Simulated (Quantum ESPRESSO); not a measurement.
Computed results, one entry a study. Some values are withheld and marked by numbers in brackets.

```xyz
2
Lattice="-2.080 0.000 2.080 0.000 2.080 2.080 -2.080 2.080 0.000" Properties=species:S:1:pos:R:3 pbc="T T T" subject="MgO (Periclase): what a setting does to the phonons" method="DFT LDA, scalar-relativistic, plane waves, PseudoDojo norm-conserving pseudopotentials" program="Quantum ESPRESSO 7.5" settings_of_one_run="cutoff 92 Ry, 8×8×8 k-mesh, fixed occupations, response threshold 1.00e-18, field response on, q point (0, 0, 0)" notes="The database entry behind the starting cell differs from later determinations by our own check (about 0.1 % long). These are harmonic frequencies at zero temperature: anharmonic shifts and linewidths and thermal expansion are left out." space_group_after_relaxation="Fm-3m" volume_per_atom="9.00 Å³" gap_on_the_k_mesh="5.06 eV" highest_optical_zone_centre_mode_no_lo_to_term="409.1 cm⁻¹" highest_mode_moved_by_the_lo_to_term="[1]" mean_high_frequency_dielectric_constant="3.17" largest_born_charge_in_size_third_of_the_trace="1.97 e" mean_static_dielectric_constant="9.75" imaginary_optical_modes_at_the_zone_centre_no_q_mesh_in_this_session="none" shift_between_the_two_tightest_values_of_k_divisions="0 cm⁻¹"
Mg    0.000    0.000    0.000
O    -2.080    2.080    2.080
```

Q: Give the missing entries.

[1] highest mode moved by the LO-TO term (MgO (Periclase)): 717.4 cm⁻¹. Along the directions run, the highest mode that the macroscopic field moves lies at 717 cm⁻¹.

Measured cost of this study's runs, whether or not they are used above (LDA, MgO, 2 atoms), on shared hosts:

| program | run | k-mesh | cutoff | hardware | runs | wall time |
| --- | --- | --- | --- | --- | --- | --- |
| Quantum ESPRESSO's pw.x | SCF | 4×4×4 to 16×16×16 | 92 Ry | 4 MPI ranks of Arm Neoverse V2 | 8 | 1.4 to 11 s each |
| Quantum ESPRESSO's pw.x | cell relaxation | 8×8×8 | 110 Ry | 4 MPI ranks of Arm Neoverse V2 | 1 | 14 s |
| Quantum ESPRESSO's ph.x | phonons by linear response | 8×8×8 to 16×16×16 | 92 Ry | 4 MPI ranks of Arm Neoverse V2 | 6 | 43 s to 3.3 min each |
| Quantum ESPRESSO's dynmat.x | zone-centre modes, IR and Raman | 8×8×8 | 92 Ry | 1 thread of Arm Neoverse V2 | 2 | 0.47 s each |
| Quantum ESPRESSO's ph.x | phonons by linear response (altered settings) | 4×4×4 to 6×6×6 | 92 Ry | 4 MPI ranks of Arm Neoverse V2 | 2 | 13 to 24 s each |

Each time is that of one step. Some steps read the files of earlier runs, which need not all be listed here.

[Host names and launcher messages were left out of these logs when they were recorded.]

[Logs are printed without paths, hosts, clocks, repeated set-up lines and the standing remarks that a program may print on its own settings, such as how far it seeks lower states.]

[Hosts, paths, dates, database ids (printed as entryN), source tags and the programs' standing remarks are cut or masked in the printed files.]
